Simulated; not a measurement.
# CoO (model structure): what the settings do to the optical spectrum

Settings are changed, step by step, from a base run on CoO (model structure). The structure is a model built here, which may or may not match a known phase.

Calculated with an electronic-structure code; DFT, PBE+U, plane-wave PAW, default files, scalar-relativistic, independent-particle optical response without local fields.

In doubt: warnings of the run leave room for a lower electronic state (step 4), so energies may not be the lowest and differences between runs may mislead.

## Step 1: Starting point

The cell holds 4 atoms: 2 Co and 2 O. Cell: a = 3.073 Å, b = 3.073 Å, c = 27.795 Å, α = 90.0°, β = 90.0°, γ = 90.0°. All S replaced by O in a single layer of CoS. Vacuum lies along c. The height across the vacuum is the one that the program set for its solve, not the one typed.

## Step 2: Relaxation

The structure was built or cut out here, so it is relaxed before any spectrum is computed.

This step: DFT, PBE+U, plane-wave PAW, default files, scalar-relativistic, relaxation.

File input.yaml:

```yaml
crystal:
  lattice:
    - [3.07281044, 0.0, 0.0]
    - [0.0, 3.07281044, 0.0]
    - [0.0, 0.0, 18.35510495]
  atoms:
    - { symbol: Co, position: [0.5, 0.0, 0.5], spin: 2.0 }
    - { symbol: Co, position: [0.0, 0.5, 0.5], spin: 2.0 }
    - { symbol: O, position: [0.0, 0.0, 0.55440588] }
    - { symbol: O, position: [0.5, 0.5, 0.44559412] }
  periodic: [true, true, false]
magnetization:
  spin_polarized: true
kpoints:
  mp_grid: { grid: [9, 9, 1] }
scf:
  occupations: { method: fermi_dirac, width: 0.05 }
hamiltonian:
  xc: pbe
  pseudopotentials: { kind: paw }
  hubbard: [{ species: Co, l: d, u_eff: 3.3 }]
output:
  forces: true
  stress: true
relax:
  f_tol: 0.02
  max_steps: 50
  cell: {}
```

Run with:

```bash
> dft run input.yaml --threads 4 --pin off --max-ram 8192MiB --backend cpu --events-out ev --progress --plain --runs-dir out
```

Numbers of over 12 decimals in the logs are rounded to 6 here.

The log of the run:

```text
[...]
cell:  # Å, volume = 432.0300 Å³
    - [3.942553, 0, 0]
    - [0, 3.942553, 0]
    - [0, 0, 27.794503]
  atoms:
    - { symbol: Co, position: [0.500000, 0, 0.330193] }
    - { symbol: Co, position: [0, 0.500000, 0.330193] }
    - { symbol: O, position: [0, 0, 0.345662] }
    - { symbol: O, position: [0.500000, 0.500000, 0.314724] }
[key lines of the parts left out:]
SCF converged after 8 iterations
Magnetization: 6.0000 μB (26.0000 up, 20.0000 down)
Free energy (F): -11381.914185 eV
Fermi energy:    -4.191281 eV
P = ½ c Tr σ = 0.0025 N/m
```

Elapsed: 2.2 min, on 4 threads of Intel Xeon Platinum 8488C (Sapphire Rapids), shared host; peak memory 1.9 GiB; 8.4 min of CPU time.

With the open boundary the program solves in a cell lengthened to 27.8 Å along the normal; volumes below are of that cell.

Relaxation path:

```csv
step,energy less that of the first step (eV),largest force component (eV/Å),volume (Å³)
1,0.0000,5.2307,262.44
2,-1.8094,2.4713,286.40
3,-2.9711,0.3556,313.77
4,-3.5050,0.2094,343.12
5,-3.5466,0.3028,357.18
6,-3.5542,0.1826,357.17
7,-3.5605,0.0017,355.39
8,-3.5604,0.0001,355.58
9*,-4.1704,0.0057,355.58
10,-4.5243,0.0431,379.54
11,-4.7300,0.1146,410.93
12,-4.7336,0.0569,421.53
13,-4.7366,0.0222,419.84
14,-4.7365,0.0002,420.00
15*,-4.8451,0.0069,420.00
16,-4.8552,0.0066,427.79
17,-4.8551,0.0017,431.42
18*,-4.8609,0.0014,431.42
19,-4.8607,0.0004,432.03
20*,-4.8609,0.0004,432.03
20*,-4.8609,0.0004,432.03
```

Relaxation steps marked * repeat the geometry before them on a plane-wave basis chosen anew for their cell, so energy and pressure can jump there.

```csv
cell as run,before,after,change
a (Å),3.073,3.943,+28.3 %
b (Å),3.073,3.943,+28.3 %
```

The atoms that moved most (Å, along periodic axes as changes of fractional coordinates times the final cell, across vacuum about the mean position):

```
atom     dx     dy      dz  length
  O4  0.000  0.000   0.569   0.569
  O3  0.000  0.000  -0.569   0.569
```

The relaxed structure:

```cif
data_structure
_symmetry_space_group_name_H-M 'P 1'
_symmetry_Int_Tables_number 1
_cell_length_a 3.9426
_cell_length_b 3.9426
_cell_length_c 27.7945
_cell_angle_alpha 90.000
_cell_angle_beta 90.000
_cell_angle_gamma 90.000
_cell_volume 432.03
loop_
_atom_site_label
_atom_site_type_symbol
_atom_site_fract_x
_atom_site_fract_y
_atom_site_fract_z
_atom_site_occupancy
Co1 Co 0.50000 0.00000 0.33019 1
Co2 Co 0.00000 0.50000 0.33019 1
O3 O 0.00000 0.00000 0.34566 1
O4 O 0.50000 0.50000 0.31472 1
```

The relaxation ends with a largest force component of 4.4e-4 eV/Å.

## Step 3: Spectrum

With the density converged, the vertical transitions are summed over the zone.

This step: DFT, PBE+U, plane-wave PAW, default files, scalar-relativistic, independent-particle optical response without local fields.

File input.yaml:

```yaml
crystal:
  lattice:
    - [3.942552813, 0.0, 0.0]
    - [0.0, 3.942552813, 0.0]
    - [0.0, 0.0, 15.86]
  atoms:
    - { symbol: Co, position: [0.5, 0.0, 0.5], spin: 2.0 }
    - { symbol: Co, position: [0.0, 0.5, 0.5], spin: 2.0 }
    - { symbol: O, position: [0.0, 0.0, 0.527109317] }
    - { symbol: O, position: [0.5, 0.5, 0.472890683] }
magnetization:
  spin_polarized: true
kpoints:
  mp_grid: { grid: [7, 7, 1] }
scf:
  occupations: { method: gaussian, width: 0.02 }
hamiltonian:
  xc: pbe
  pseudopotentials: { kind: paw }
  hubbard: [{ species: Co, l: d, u_eff: 3.3 }]
output:
  optics:
    e_range: [0, 20]
    de: 0.05
    sigma: 0.1
    nscf_kmesh: { grid: [12, 12, 1] }
    bands: { spectra_wanted_up_to: 20 }
```

The log of the run:

```text
[...]
Crystal: 4 atoms, lattice volume = 246.523 Å³
Basis set: ecut = 420 eV, 4869 PW (Γ)
Bands: 30, of which v1, the nominal top of the filled ones, is band 23 counted from 1 (22 counted from 0)
[...]
k-points: 10 of 49
[...]
SCF 1 converged in 22 iterations: F = -11381.913994 eV  dr2 = 4.81e-12
[...]
k-points: 16 of 49 (time reversal used)
[...]
k-points: 16 of 49
[...]
SCF converged after 22 iterations
Magnetization: 6.0000 μB (26.0000 up, 20.0000 down)
[...]
Free energy (F): -11381.913994 eV
[...]
Fermi energy:    -1.296782 eV
[...]
(head of the table of spectra)
# eps_inf(xx yy zz) = 1.988267 1.988267 1.505461
# eps_inf_bands = all
# eps_inf_summed_bands(xx yy zz) = 1.955727 1.955727 1.472290
# eps_inf_completed(xx yy zz) = 1.988267 1.988267 1.505461
# k_sum = mesh_cells
# eps2_relative_error = 0.0009
# eps_inf_relative_error = 0.0042
# f_sum_n_eff(xx yy zz) = 16.765430 16.765430 16.389520 of n_electrons = 46.000000
# f_sum_n_eff_momentum_only(xx yy zz) = 12.379972 12.379972 11.609700
# n_bands = 102
# n_bands_set_by = photon_energy
# valid_up_to_ev = 28.225924
# evaluated_top_ev = 127.350000
# all_electron_strengths = true
# band_completion = completed
# lanczos_steps = 7
# wanted_up_to_ev = 20.000000
# change_inside_cells = 0.0003 (estimated)
```

The job ended after 59 s (4 threads; peak memory 1.9 GiB).

Numbers from this step:

| Quantity | Value |
| --- | --- |
| magnetization | 6.000 μB |
| absolute magnetization | 6.037 μB |
| site moments | 2.520, 2.520, 0.2240, 0.2240 μB |
| static polarisability along x | 1.247 Å |
| onset (0.5 % absorbance, or the direct gap if higher) | 2.604 eV |
| strongest absorbance peak | 7.596 eV |
| peak absorbance | 8.390 % |
| least direct gap on the mesh | 2.596 eV |
| bands summed | 102 |
| spectra valid up to | 28.23 eV |
| program's estimate of the k-sum error in Im epsilon | 0.09 % |
| electrons in the f-sum | 16.77 |

The absorbance of the free sheet, E ∥ x or y has structure finer than the step of the table below, so its rows give means over 0.5 eV, whole bins alone (the curve runs from 0 to 20 eV). Peaks (eV: height): 3.05: 4.94, 4.55: 5.02, 5.35: 4.84, 6.45: 4.67, 7.60: 8.39, 10.90: 4.21, 12.00: 6.95.

The absorbance of the free sheet, E ∥ x or y by photon energy; means over each step:

```csv
photon energy (eV),"absorbance of the free sheet, E ∥ x or y (%)"
2.0,0
2.5,0.416
3.0,3.28
3.5,1.28
4.0,3.14
4.5,4.25
5.0,4.39
5.5,4.40
6.0,3.39
6.5,3.90
7.0,3.36
7.5,6.23
8.0,5.35
8.5,3.79
9.0,3.43
9.5,3.20
10.0,3.11
10.5,3.47
11.0,3.89
11.5,3.20
12.0,5.40
12.5,4.32
13.0,4.12
13.5,4.12
14.0,3.45
14.5,3.22
15.0,3.77
15.5,3.62
16.0,3.68
16.5,3.86
17.0,3.93
17.5,3.76
18.0,3.87
18.5,3.34
19.0,3.13
19.5,3.09
```

## Step 4: Uniaxial strain, x -4.0 %

Deforming the cell changes overlaps and with them gaps and oscillator strengths.

input.yaml, as its differences from that of step 3:

```diff
@@ -2,3 +2,3 @@
   lattice:
-    - [3.942552813, 0.0, 0.0]
+    - [3.7848507005, 0.0, 0.0]
     - [0.0, 3.942552813, 0.0]
```

The log of the run:

```text
[...]
Crystal: 4 atoms, lattice volume = 236.663 Å³
Basis set: ecut = 420 eV, 4645 PW (Γ)
Bands: 30, of which v1, the nominal top of the filled ones, is band 23 counted from 1 (22 counted from 0)
[...]
k-points: 16 of 49
[...]
SCF 1 converged in 25 iterations: F = -11380.659317 eV  dr2 = 1.52e-12
[...]
SCF 2 converged in 12 iterations: F = -11381.814054 eV  dr2 = 8.88e-13
[...]
k-points: 16 of 49 (time reversal used)
[...]
SCF converged after 12 iterations
Magnetization: 6.0000 μB (26.0000 up, 20.0000 down)
[...]
Free energy (F): -11381.814054 eV
[...]
Fermi energy:    -1.086236 eV
[...]
(head of the table of spectra)
# eps_inf(xx yy zz) = 1.979346 2.008940 1.512704
# eps_inf_bands = all
# eps_inf_summed_bands(xx yy zz) = 1.945642 1.975581 1.478610
# eps_inf_completed(xx yy zz) = 1.979346 2.008940 1.512704
# k_sum = mesh_cells
# eps2_relative_error = 0.0009
# eps_inf_relative_error = 0.0042
# f_sum_n_eff(xx yy zz) = 16.912391 16.850016 16.478006 of n_electrons = 46.000000
# f_sum_n_eff_momentum_only(xx yy zz) = 12.379595 12.311819 11.570111
# n_bands = 100
# n_bands_set_by = photon_energy
# valid_up_to_ev = 28.186558
# evaluated_top_ev = 127.800000
# all_electron_strengths = true
# band_completion = completed
# lanczos_steps = 7
# wanted_up_to_ev = 20.000000
# change_inside_cells = 0.0003 (estimated)
```

The job ended after 99 s (4 threads; peak memory 2.6 GiB).

This step gave:

```
absolute magnetization                                : 6.036 μB
site moments                                          : 2.471, 2.471, 0.2336, 0.2336 μB
static polarisability along x                         : 1.236 Å
onset (0.5 % absorbance, or the direct gap if higher) : 2.596 eV
strongest absorbance peak                             : 8.070 eV
peak absorbance                                       : 9.873 %
least direct gap on the mesh                          : 2.394 eV
bands summed                                          : 100
spectra valid up to                                   : 28.19 eV
electrons in the f-sum                                : 16.91
```

The atoms keep their fractional positions in the strained cell; they aren't relaxed.

The static polarisability goes from 1.25 to 1.24 Å, the least direct gap goes from 2.60 to 2.39 eV, the onset stays at 2.60 eV and the strongest peak goes from 7.60 to 8.07 eV, at 1.7 times the base run's time.

## Step 5: Outcome

```json
{
  "static polarisability along x": "1.25 Å",
  "onset (0.5 % absorbance, or the direct gap if higher)": "2.60 eV",
  "strongest absorbance peak": "7.60 eV",
  "peak absorbance": "8.39 %"
}
```

In words: The static polarisability changes by under 1 % in “uniaxial strain, x -4.0 %”. In the base run the highest peak of the absorbance is 8.4 % of normally incident light, at 7.60 eV (E ∥ x, up to 20 eV). Excitons and phonon-assisted transitions are missing, and so are local fields. In the base run ε includes the program's bounded estimate of what the bands above those summed add. The magnetic state comes from one start and need not be the lowest. In the base run the cell is 15.9 Å high, and the in-plane polarisability is (ε − 1) times that height over 4π; a run in another cell uses its own height.

[Logs are printed without paths, hosts, clocks, repeated set-up lines and the standing remarks that a program may print on its own settings, such as how far it seeks lower states.]

[Hosts, paths, dates, database ids (printed as entryN), source tags and the programs' standing remarks are cut or masked in the printed files.]
